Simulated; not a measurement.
**Na_i (void) (+1) in a 54-atom cell of AlN (F-43m)**

How does the lattice of AlN (F-43m) respond to Na_i (void) at charge +1, and which states lie at the filling edge? The model is a cell of 54 host atoms with 1 Na put in.

Calculated with an electronic-structure code; plane-wave PAW DFT, r2SCAN; relaxation and single points of a defect supercell at fixed charge in a uniform background.

### 1. Starting point

The cell holds 55 atoms: 27 Al, 27 N and 1 Na. Cell: a = 9.269 Å, b = 9.269 Å, c = 9.269 Å, α = 60.0°, β = 60.0°, γ = 60.0°. It derives from AlN (space group F-43m). Nearest the centre at fractional (0.167, 0.833, 0.833): Na55 at 0.00 Å, N18 at 1.89 Å, N36 at 1.89 Å, N14 at 1.89 Å, N6 at 1.89 Å, Al35 at 2.18 Å, Al31 at 2.18 Å, Al23 at 2.18 Å. The cell carries charge +1.

Coordinates:

```xyz
55
Lattice="0.0000 6.5542 6.5542 6.5542 0.0000 6.5542 6.5542 6.5542 0.0000" Properties=species:S:1:pos:R:3 pbc="T T T"
Al    0.0000    0.0000    0.0000
N     1.0924    1.0924    1.0924
Al    2.1847    2.1847    0.0000
N     3.2771    3.2771    1.0924
Al    4.3695    4.3695    0.0000
N     5.4618    5.4618    1.0924
Al    2.1847    0.0000    2.1847
N     3.2771    1.0924    3.2771
Al    4.3695    2.1847    2.1847
N     5.4618    3.2771    3.2771
Al    6.5542    4.3695    2.1847
N     7.6466    5.4618    3.2771
Al    4.3695    0.0000    4.3695
N     5.4618    1.0924    5.4618
Al    6.5542    2.1847    4.3695
N     7.6466    3.2771    5.4618
Al    8.7389    4.3695    4.3695
N     9.8313    5.4618    5.4618
Al    0.0000    2.1847    2.1847
N     1.0924    3.2771    3.2771
Al    2.1847    4.3695    2.1847
N     3.2771    5.4618    3.2771
Al    4.3695    6.5542    2.1847
N     5.4618    7.6466    3.2771
Al    2.1847    2.1847    4.3695
N     3.2771    3.2771    5.4618
Al    4.3695    4.3695    4.3695
N     5.4618    5.4618    5.4618
Al    6.5542    6.5542    4.3695
N     7.6466    7.6466    5.4618
Al    4.3695    2.1847    6.5542
N     5.4618    3.2771    7.6466
Al    6.5542    4.3695    6.5542
N     7.6466    5.4618    7.6466
Al    8.7389    6.5542    6.5542
N     9.8313    7.6466    7.6466
Al    0.0000    4.3695    4.3695
N     1.0924    5.4618    5.4618
Al    2.1847    6.5542    4.3695
N     3.2771    7.6466    5.4618
Al    4.3695    8.7389    4.3695
N     5.4618    9.8313    5.4618
Al    2.1847    4.3695    6.5542
N     3.2771    5.4618    7.6466
Al    4.3695    6.5542    6.5542
N     5.4618    7.6466    7.6466
Al    6.5542    8.7389    6.5542
N     7.6466    9.8313    7.6466
Al    4.3695    4.3695    8.7389
N     5.4618    5.4618    9.8313
Al    6.5542    6.5542    8.7389
N     7.6466    7.6466    9.8313
Al    8.7389    8.7389    8.7389
N     9.8313    9.8313    9.8313
Na   10.9236    6.5542    6.5542
```

Screening for the image-charge correction: ε∞ = 4.64, ε0 = 8.51, computed on the host (DFPT, PBEsol, on the r2SCAN cell), and a cell off the functional's own equilibrium shifts the ionic part.

The cell's shortest repeat is 9.3 Å.

### 2. Relaxing the atoms, r2SCAN

Random displacements of about 0.05 Å break the site symmetry at the start, so that the relaxation can reach a distorted minimum if there is one. Forces are taken at one point at (¼, ¼, ¼). The cell holds 1 electron fewer than the neutral one, with a uniform background that keeps it neutral on the whole.

File qp1.relax/input.yaml:

```yaml
crystal:
  lattice:
    - [0.0, 6.55418986, 6.55418986]
    - [6.55418986, 0.0, 6.55418986]
    - [6.55418986, 6.55418986, 0.0]
  atoms:
    - { symbol: Al, position: [0.0, 0.0, 0.0] }
    - { symbol: "N", position: [0.08333333, 0.08333333, 0.08333333] }
    - { symbol: Al, position: [0.0, 0.0, 0.33333333] }
    - { symbol: "N", position: [0.08333333, 0.08333333, 0.41666667] }
    - { symbol: Al, position: [0.0, 0.0, 0.66666667] }
    - { symbol: "N", position: [0.08333333, 0.08333333, 0.75] }
    - { symbol: Al, position: [0.0, 0.33333333, 0.0] }
    - { symbol: "N", position: [0.08333333, 0.41666667, 0.08333333] }
    - { symbol: Al, position: [0.0, 0.33333333, 0.33333333] }
    - { symbol: "N", position: [0.08333333, 0.41666667, 0.41666667] }
    - { symbol: Al, position: [0.0, 0.33333333, 0.66666667] }
    - { symbol: "N", position: [0.08333333, 0.41666667, 0.75] }
    - { symbol: Al, position: [0.0, 0.66666667, 0.0] }
    - { symbol: "N", position: [0.08333333, 0.75, 0.08333333] }
    - { symbol: Al, position: [0.0, 0.66666667, 0.33333333] }
    - { symbol: "N", position: [0.08333333, 0.75, 0.41666667] }
    - { symbol: Al, position: [0.0, 0.66666667, 0.66666667] }
    - { symbol: "N", position: [0.08333333, 0.75, 0.75] }
    - { symbol: Al, position: [0.33333333, 0.0, 0.0] }
    - { symbol: "N", position: [0.41666667, 0.08333333, 0.08333333] }
    - { symbol: Al, position: [0.33333333, 0.0, 0.33333333] }
    - { symbol: "N", position: [0.41666667, 0.08333333, 0.41666667] }
    - { symbol: Al, position: [0.33333333, 0.0, 0.66666667] }
    - { symbol: "N", position: [0.41666667, 0.08333333, 0.75] }
    - { symbol: Al, position: [0.33333333, 0.33333333, 0.0] }
    - { symbol: "N", position: [0.41666667, 0.41666667, 0.08333333] }
    - { symbol: Al, position: [0.33333333, 0.33333333, 0.33333333] }
    - { symbol: "N", position: [0.41666667, 0.41666667, 0.41666667] }
    - { symbol: Al, position: [0.33333333, 0.33333333, 0.66666667] }
    - { symbol: "N", position: [0.41666667, 0.41666667, 0.75] }
    - { symbol: Al, position: [0.33333333, 0.66666667, 0.0] }
    - { symbol: "N", position: [0.41666667, 0.75, 0.08333333] }
    - { symbol: Al, position: [0.33333333, 0.66666667, 0.33333333] }
    - { symbol: "N", position: [0.41666667, 0.75, 0.41666667] }
    - { symbol: Al, position: [0.33333333, 0.66666667, 0.66666667] }
    - { symbol: "N", position: [0.41666667, 0.75, 0.75] }
    - { symbol: Al, position: [0.66666667, 0.0, 0.0] }
    - { symbol: "N", position: [0.75, 0.08333333, 0.08333333] }
    - { symbol: Al, position: [0.66666667, 0.0, 0.33333333] }
    - { symbol: "N", position: [0.75, 0.08333333, 0.41666667] }
    - { symbol: Al, position: [0.66666667, 0.0, 0.66666667] }
    - { symbol: "N", position: [0.75, 0.08333333, 0.75] }
    - { symbol: Al, position: [0.66666667, 0.33333333, 0.0] }
    - { symbol: "N", position: [0.75, 0.41666667, 0.08333333] }
    - { symbol: Al, position: [0.66666667, 0.33333333, 0.33333333] }
    - { symbol: "N", position: [0.75, 0.41666667, 0.41666667] }
    - { symbol: Al, position: [0.66666667, 0.33333333, 0.66666667] }
    - { symbol: "N", position: [0.75, 0.41666667, 0.75] }
    - { symbol: Al, position: [0.66666667, 0.66666667, 0.0] }
    - { symbol: "N", position: [0.75, 0.75, 0.08333333] }
    - { symbol: Al, position: [0.66666667, 0.66666667, 0.33333333] }
    - { symbol: "N", position: [0.75, 0.75, 0.41666667] }
    - { symbol: Al, position: [0.66666667, 0.66666667, 0.66666667] }
    - { symbol: "N", position: [0.75, 0.75, 0.75] }
    - { symbol: Na, position: [0.166667, 0.833333, 0.833333] }
  host:
    repeats: [3, 3, 3]
    atoms:
      - { symbol: Al, position: [0.0, 0.0, 0.0] }
      - { symbol: "N", position: [0.25, 0.25, 0.25] }
total_charge: 1
basis:
  ecutwfc: 500
  xc_grid: 2
hamiltonian:
  xc: r2scan
  pseudopotentials: { kind: paw, paw: { folder: soft_1 } }
kpoints:
  mp_grid: { grid: [1, 1, 1], shift: [0.25, 0.25, 0.25] }
scf:
  occupations: { method: fixed }
  max_iter: 100
output:
  forces: true
  charged_corrections:
    epsilon: 4.64
    static_epsilon: 8.51
    defect_position: [0.166667, 0.833333, 0.833333]
relax:
  f_tol: 0.02
  max_steps: 80
  random_displacement: { amplitude: 0.05, seed: 2096 }
checkpoint:
  write: "../qp1.relax.run"
  compress: false
  write_wavefunctions: true
  write_every: 100000
```

Started as:

```
dft run input.yaml --threads 4 --pin off --max-ram 7536MiB --backend cpu --events-out ev --progress --plain --runs-dir out
```

Numbers of over 12 decimals in the logs are rounded to 6 here.

What it wrote:

```text
[... repeated set-up lines and file paths are left out, and long positions are rounded to six places ...]
Engine: dft, x86_64-unknown-linux-gnu
Pseudopotentials: kind: paw
Pseudopotential: Al, paw, valence charge 3, recommended cutoff 500 eV (meta_gga), soft_1/Al.paw
Pseudopotential: N, paw, valence charge 5, recommended cutoff 500 eV (meta_gga), soft_1/N.paw
Pseudopotential: Na, paw, valence charge 9, recommended cutoff 500 eV (meta_gga), soft_1/Na.paw
Functional definition: r2SCAN
  parameter k0 = 0.174
  parameter k1 = 0.065
  parameter a1 = 4.9479
  exchange = r2scan_x(k0 = k0, k1 = k1, a1 = a1)
  correlation = r2scan_c
Crystal: 55 atoms, lattice volume = 563.102 Å³
Basis set: ecut = 500 eV, 14331 PW (Γ), exchange–correlation on 144×144×144 points (8 copies of the dense FFT grid, shifted against one another)
Bands: 167, of which v1, the nominal top of the filled ones, is band 112 counted from 1 (111 counted from 0)
Symmetry: 1 space group operations
k-points: 1
Non-local potential: Al, projectors of the file, l = 0: 2, l = 1: 2, l = 2: 1
Non-local potential: N, projectors of the file, l = 0: 2, l = 1: 2, l = 2: 1
Non-local potential: Na, projectors of the file, l = 0: 3, l = 1: 2, l = 2: 1
PAW form: soft (Blöchl's): semilocal exchange-correlation on the pseudo side does not see the compensation charge
PAW frozen core: Al, regenerated for the run's functional (the file was generated under x = pbe(κ = 0.804, μ = 0.219515), c = pbe(β = 0.066725))
PAW frozen core: N, regenerated for the run's functional (the file was generated under x = pbe(κ = 0.804, μ = 0.219515), c = pbe(β = 0.066725))
PAW frozen core: Na, regenerated for the run's functional (the file was generated under x = pbe(κ = 0.804, μ = 0.219515), c = pbe(β = 0.066725))
PAW one-centre angular grid: Al, 302 points (default); XC on 160 Gauss nodes
PAW one-centre angular grid: N, 302 points (default); XC on 160 Gauss nodes
PAW one-centre angular grid: Na, 302 points (default); XC on 317 of its mesh's 2451 points in the sphere
Initial density: superposition of atomic densities (chi_scale 0.1, normalization cell, long waves kept (reshape's long-wave potential 0.26 eV rms))
Initial wavefunctions: pseudopotential atomic-orbital guess
Functional: x = r2scan, c = r2scan; τ floored in thin density (d = 2e-4 eV/Å³)
SCF iter   1: F=—  HF=-26586.837599 eV  |F-HF|=—  |Δ(HF+E_count)|=         —  Δρ=1.42e-1  dr2=1.42e2  dr2_τ=1.54e1  ethr=3.10e-3  ⟨swp⟩=5.0  Hψ=546  notcnv=0  defer=52
preconditioner: auto → Resta (q_TF=auto, 2.340 Å⁻¹)  ε∞=3.3  [insulator: Δε(μ)=4.778 eV  Ē_g=15.305 eV  n_scr=112 (ndim 8)  ℏωp=23.0 eV  f_vac=0.000  ε∞_Penn≈3.3]
SCF iter   2: F=—  HF=-26551.033791 eV  |F-HF|=—  |Δ(HF+E_count)|=    3.58e1  Δρ=4.94e-2  dr2=1.16e1  dr2_τ=2.93e0  ethr=3.10e-3  ⟨swp⟩=3.0  Hψ=337  notcnv=0  defer=51
SCF iter   3: F=—  HF=-26552.907495 eV  |F-HF|=—  |Δ(HF+E_count)|=    1.87e0  Δρ=2.42e-2  dr2=2.35e0  dr2_τ=1.30e-1  ethr=3.10e-3  ⟨swp⟩=3.0  Hψ=235  notcnv=0  defer=51
SCF iter   4: F=—  HF=-26553.158258 eV  |F-HF|=—  |Δ(HF+E_count)|=   2.51e-1  Δρ=3.29e-3  dr2=4.13e-2  dr2_τ=7.47e-3  ethr=1.05e-3  ⟨swp⟩=3.0  Hψ=286  notcnv=0  defer=52
SCF iter   5: F=—  HF=-26553.164729 eV  |F-HF|=—  |Δ(HF+E_count)|=   6.47e-3  Δρ=1.14e-3  dr2=6.50e-3  dr2_τ=1.16e-3  ethr=1.84e-5  ⟨swp⟩=3.0  Hψ=231  notcnv=0  defer=53
SCF iter   6: F=—  HF=-26553.164131 eV  |F-HF|=—  |Δ(HF+E_count)|=   5.98e-4  Δρ=3.26e-4  dr2=5.03e-4  dr2_τ=5.60e-5  ethr=2.90e-6  ⟨swp⟩=2.0  Hψ=276  notcnv=0  defer=53
SCF iter   7: F=—  HF=-26553.164261 eV  |F-HF|=—  |Δ(HF+E_count)|=   1.30e-4  Δρ=7.70e-5  dr2=2.69e-5  dr2_τ=3.11e-6  ethr=2.25e-7  ⟨swp⟩=2.0  Hψ=229  notcnv=0  defer=53
SCF iter   8: F=-26553.164265 eV  HF=-26553.164266 eV  |F-HF|=1.73e-6  |Δ(HF+E_count)|=   5.65e-6  Δρ=2.67e-5  dr2=3.55e-6  dr2_τ=5.73e-7  ethr=4.46e-9  ⟨swp⟩=4.0  Hψ=474  notcnv=0
SCF 1 converged in 8 iterations: F = -26553.164265 eV  dr2 = 3.55e-6
  greatest PAW one-centre occupation: 1.004 electrons in one spin orbital (limit 2), on the Na atom at site 54 (counted from 0), in its partial waves of l = 1
relax step   1: F+E_penalty+E_count = -26553.16426454 eV  Δ(F+E_penalty+E_count) = +0.000e0 eV  max|allowed force component| = 6.143e0 eV/Å  Δτ_max = 0.0000 Å  (8 SCF iters, dr2 threshold 1.00e-5 eV, accepted)
[... the SCF cycles and remarks between the steps are left out from here to the last step ...]
relax step   2: F+E_penalty+E_count = -26556.14627267 eV  Δ(F+E_penalty+E_count) = -2.982e0 eV  max|allowed force component| = 3.014e0 eV/Å  Δτ_max = 0.0845 Å  (6 SCF iters, dr2 threshold 1.00e-4 eV, accepted)
relax step   3: F+E_penalty+E_count = -26557.37082902 eV  Δ(F+E_penalty+E_count) = -1.225e0 eV  max|allowed force component| = 3.345e-1 eV/Å  Δτ_max = 0.0939 Å  (6 SCF iters, dr2 threshold 1.00e-4 eV, accepted)
relax step   4: F+E_penalty+E_count = -26557.38554214 eV  Δ(F+E_penalty+E_count) = -1.471e-2 eV  max|allowed force component| = 3.721e-2 eV/Å  Δτ_max = 0.0126 Å  (5 SCF iters, dr2 threshold 6.99e-6 eV, accepted)
relax step   5: F+E_penalty+E_count = -26557.38495922 eV  Δ(F+E_penalty+E_count) = +5.829e-4 eV  max|allowed force component| = 3.014e-2 eV/Å  Δτ_max = 0.0047 Å  (5 SCF iters, rejected (line search))
SCF iter   1: F=—  HF=-26557.386244 eV  |F-HF|=—  |Δ(HF+E_count)|=         —  Δρ=2.41e-4  dr2=3.51e-4  dr2_τ=9.06e-4  ethr=1.64e-6  ⟨swp⟩=4.0  Hψ=327  notcnv=0  defer=53
SCF iter   2: F=—  HF=-26557.386175 eV  |F-HF|=—  |Δ(HF+E_count)|=   6.84e-5  Δρ=1.31e-4  dr2=1.03e-4  dr2_τ=1.59e-6  ethr=1.57e-7  ⟨swp⟩=2.0  Hψ=176  notcnv=0  defer=51
SCF iter   3: F=—  HF=-26557.386138 eV  |F-HF|=—  |Δ(HF+E_count)|=   3.75e-5  Δρ=2.26e-5  dr2=1.94e-6  dr2_τ=3.14e-7  ethr=4.58e-8  ⟨swp⟩=2.0  Hψ=227  notcnv=0  defer=51
SCF iter   4: F=—  HF=-26557.385916 eV  |F-HF|=—  |Δ(HF+E_count)|=   2.22e-4  Δρ=1.04e-5  dr2=4.72e-7  dr2_τ=7.28e-8  ethr=8.66e-10  ⟨swp⟩=2.0  Hψ=216  notcnv=0  defer=51
SCF iter   5: F=-26557.385916 eV  HF=-26557.385916 eV  |F-HF|=4.71e-9  |Δ(HF+E_count)|=   6.76e-8  Δρ=3.62e-6  dr2=5.90e-8  dr2_τ=3.01e-9  ethr=4.46e-11  ⟨swp⟩=2.0  Hψ=483  notcnv=0
SCF 6 converged in 5 iterations: F = -26557.385916 eV  dr2 = 5.90e-8
relax step   6: F+E_penalty+E_count = -26557.38591568 eV  Δ(F+E_penalty+E_count) = -3.735e-4 eV  max|allowed force component| = 9.222e-3 eV/Å  Δτ_max = 0.0015 Å  (5 SCF iters, accepted)
NSCF: frozen V_eff on 1 k-points
the band table was solved once a step of the walk had ended and its energy, with any forces and stress, was formed, with the checks that follow a solve (965 applications of the Hamiltonian). They found nothing against the state; [...]
iter 1 solved again at ethr=2.63e-11 eV; its pass at ethr=3.10e-3 eV (dr2=5.89e-8 eV) is discarded
SCF iter   1: F=—  HF=-26557.385916 eV  |F-HF|=—  |Δ(HF+E_count)|=         —  Δρ=3.62e-6  dr2=5.90e-8  dr2_τ=3.01e-9  ethr=2.63e-11  ⟨swp⟩=1.0  Hψ=467  notcnv=0
SCF iter   2: F=-26557.385916 eV  HF=-26557.385916 eV  |F-HF|=2.83e-9  |Δ(HF+E_count)|=  1.60e-10  Δρ=2.05e-6  dr2=1.88e-8  dr2_τ=6.82e-10  ethr=2.63e-11  ⟨swp⟩=3.0  Hψ=366  notcnv=0
SCF 7 converged in 2 iterations: F = -26557.385916 eV  dr2 = 1.88e-8
NSCF: frozen V_eff on 1 k-points
the band table was solved once a step of the walk had ended and its energy, with any forces and stress, was formed, with the checks that follow a solve (650 applications of the Hamiltonian). They found nothing against the state; [...]
SCF converged after 2 iterations
Free energy (F): -26557.385916 eV
Harris-Foulkes:  -26557.385916 eV  (|F-HF|=2.83e-9)
Internal energy: -26557.385916 eV  (E = F + TS)
E sigma→0 (E₀):  -26557.385916 eV
Fermi energy:    6.895065 eV
--- Per-component energies (eV) ---
  E_band       = 178.886871
  E_kinetic    = 4386.822292
  E_local      = -7371.305857  (includes V_loc(G=0)·N_el)
  E_nonlocal   = 1460.501886
  E_hartree    = 2768.206252
  E_xc         = -2631.752021
  E_vxc        = -3229.116012  (∫ρ·V_xc dr)
  E_paw        = -16634.107589  (= ΣΔE_a)
  E_vpaw       = -777.336550  (= ΣTr[D̂ρ^β])
  E_aug_tail   = -0.000245  (compensation charges beyond the density's cutoff)
  E_vtau       = 172.908824  (kinetic-family band-sum trace: ∫τ·v_τ [+ j·A + Jᵃ·Aᵃ] dr)
  E_ewald      = -8533.303199
  E_core_change = -2.447436  (= ΣΔE_core)
  E_smearing   = -0.000000  (= −TS)
  E_closure    = 0.000000  (closes the sum)
  E_deformation_potential = 17.604713  (in the stress; not in F)
  Σ components = -26557.385916   (vs F -26557.385916, Δ=0.00e0)
--- Forces (eV/Å), atoms counted from 1 ---
  atom   1  Al    -0.00324251     0.00351995    -0.00231931
  atom   2  N      0.00051924    -0.00110353     0.00084180
  [... 2 atoms left out ...]
  atom   5  Al    -0.00163999     0.00271719     0.00169899
  atom   6  N     -0.00266003     0.00054002     0.00458043
  [... 6 atoms left out ...]
  atom  13  Al     0.00216893     0.00271215     0.00062530
  atom  14  N      0.00003464    -0.00004957    -0.00101588
  [... 3 atoms left out ...]
  atom  18  N     -0.00486389    -0.00328523     0.00095684
  [... 4 atoms left out ...]
  atom  23  Al    -0.00073845    -0.00134446    -0.00345975
  [... 7 atoms left out ...]
  atom  31  Al    -0.00336258    -0.00152031     0.00202230
  [... 3 atoms left out ...]
  atom  35  Al     0.00258891    -0.00227060     0.00110260
  atom  36  N     -0.00107604     0.00276075    -0.00015077
  [... 18 atoms left out ...]
  atom  55  Na     0.00552336    -0.00924571    -0.00340951
  max |Σ_I F_I| component: 5.99e-3 eV/Å
--- Charged-cell corrections in eV (Makov–Payne, q = +1.000 e, ε = 8.510) ---
  F (periodic)     = -26557.385916  (uncorrected; the corrections below are reported, never added to it)
  E_corr1          = +0.295917  (monopole, q²α_M/2εL)
  F Makov-Payne    = -26557.089999  (F + E_corr1; no measured alignment; for a localised charge, not one spread in a band: unchecked)
  no potential alignment in this run, which stands beside a crystal: run the host's input off dft write-host-input, and read the two finished runs by dft place-levels (neither reads a slab, a wire or a sheet, whose cell leaves a vacuum)
--- Band table (eV) ---
  k-point 0: bands = ["-45.3809", "-16.0749", "-16.0737", "-16.0734", [... 159 left out ...] "18.6988", "18.8800", "18.8803", "19.0029"]
--- Relaxed structure (6 steps of the walk, 5 accepted, 0 SCFs on fresh bases) ---
  F+E_penalty+E_count = -26557.38591568 eV   max|allowed force component| = 9.222e-3 eV/Å
  atoms:
    - { symbol: Al, position: [-0.010820, 0.010664, 0.011031] }
    - { symbol: N, position: [0.084357, 0.084627, 0.085067] }
    [... 2 atoms left out ...]
    - { symbol: Al, position: [-0.010944, 0.010228, 0.655407] }
    - { symbol: N, position: [0.080744, 0.092166, 0.747101] }
    [... 6 atoms left out ...]
    - { symbol: Al, position: [-0.010927, 0.654939, 0.010658] }
    - { symbol: N, position: [0.080790, 0.746636, 0.092632] }
    [... 3 atoms left out ...]
    - { symbol: N, position: [0.080494, 0.746327, 0.746820] }
    [... 4 atoms left out ...]
    - { symbol: Al, position: [0.344824, 0.010635, 0.655469] }
    [... 7 atoms left out ...]
    - { symbol: Al, position: [0.344790, 0.655045, 0.011113] }
    [... 3 atoms left out ...]
    - { symbol: Al, position: [0.344471, 0.654887, 0.655335] }
    - { symbol: N, position: [0.426452, 0.746617, 0.747012] }
    [... 18 atoms left out ...]
    - { symbol: Na, position: [0.167258, 0.832859, 0.833369] }
```

Elapsed: 57 s, on 4 threads of Intel Xeon Platinum 8259CL at 2.50GHz (Skylake/Cascade Lake), shared host; peak memory 1.3 GiB; 3.3 min of CPU time.

The steps of the relaxation:

| step | energy less that of the first step (eV) | largest force component (eV/Å) |
| --- | --- | --- |
| 1 | 0.0000 | 6.1429 |
| 2 | -2.9820 | 3.0142 |
| 3 | -4.2066 | 0.3345 |
| 4 | -4.2213 | 0.0372 |
| 5 | -4.2207 | 0.0301 |
| 6 | -4.2217 | 0.0092 |

Relaxation step 5 was tried and not accepted.

The atoms that moved most (Å, from the sites as typed, ahead of the random displacement, the mean shift of all atoms taken out):

| atom | dx | dy | dz | length |
| --- | --- | --- | --- | --- |
| Al35 | -0.148 | -0.003 | -0.003 | 0.148 |
| Al13 | -0.004 | -0.004 | -0.148 | 0.148 |
| Al5 | -0.003 | -0.148 | -0.004 | 0.148 |
| Al31 | 0.000 | 0.146 | 0.000 | 0.146 |
| Al23 | 0.000 | 0.000 | 0.146 | 0.146 |
| Al1 | 0.146 | -0.001 | 0.000 | 0.146 |
| N18 | -0.042 | -0.042 | -0.042 | 0.072 |
| N36 | -0.038 | 0.042 | 0.043 | 0.071 |

The largest force component ends at 0.0092 eV/Å, within the tolerance of 0.02 eV/Å. The energy fell by 4.22 eV, counted from the randomly displaced start.

Neighbours of Na55 at the end:

| atom | distance (Å) |
| --- | --- |
| N36 | 1.962 |
| N14 | 1.962 |
| N6 | 1.962 |
| N18 | 1.967 |
| Al31 | 2.329 |
| Al23 | 2.329 |
| Al1 | 2.330 |
| Al35 | 2.333 |
| Al13 | 2.334 |
| Al5 | 2.334 |

(Continued in part 2 of 2.)

[Logs are printed without paths, hosts, clocks, repeated set-up lines and the standing remarks that a program may print on its own settings, such as how far it seeks lower states.]

[Hosts, paths, dates, database ids (printed as entryN), source tags and the programs' standing remarks are cut or masked in the printed files.]

[A defect's name tells the site on which it was built; relaxed atoms can leave that site.]

[For some hosts the program warned that the k-mesh of the response run may be too coarse for force constants and the static dielectric constant; such warnings are not shown here.]
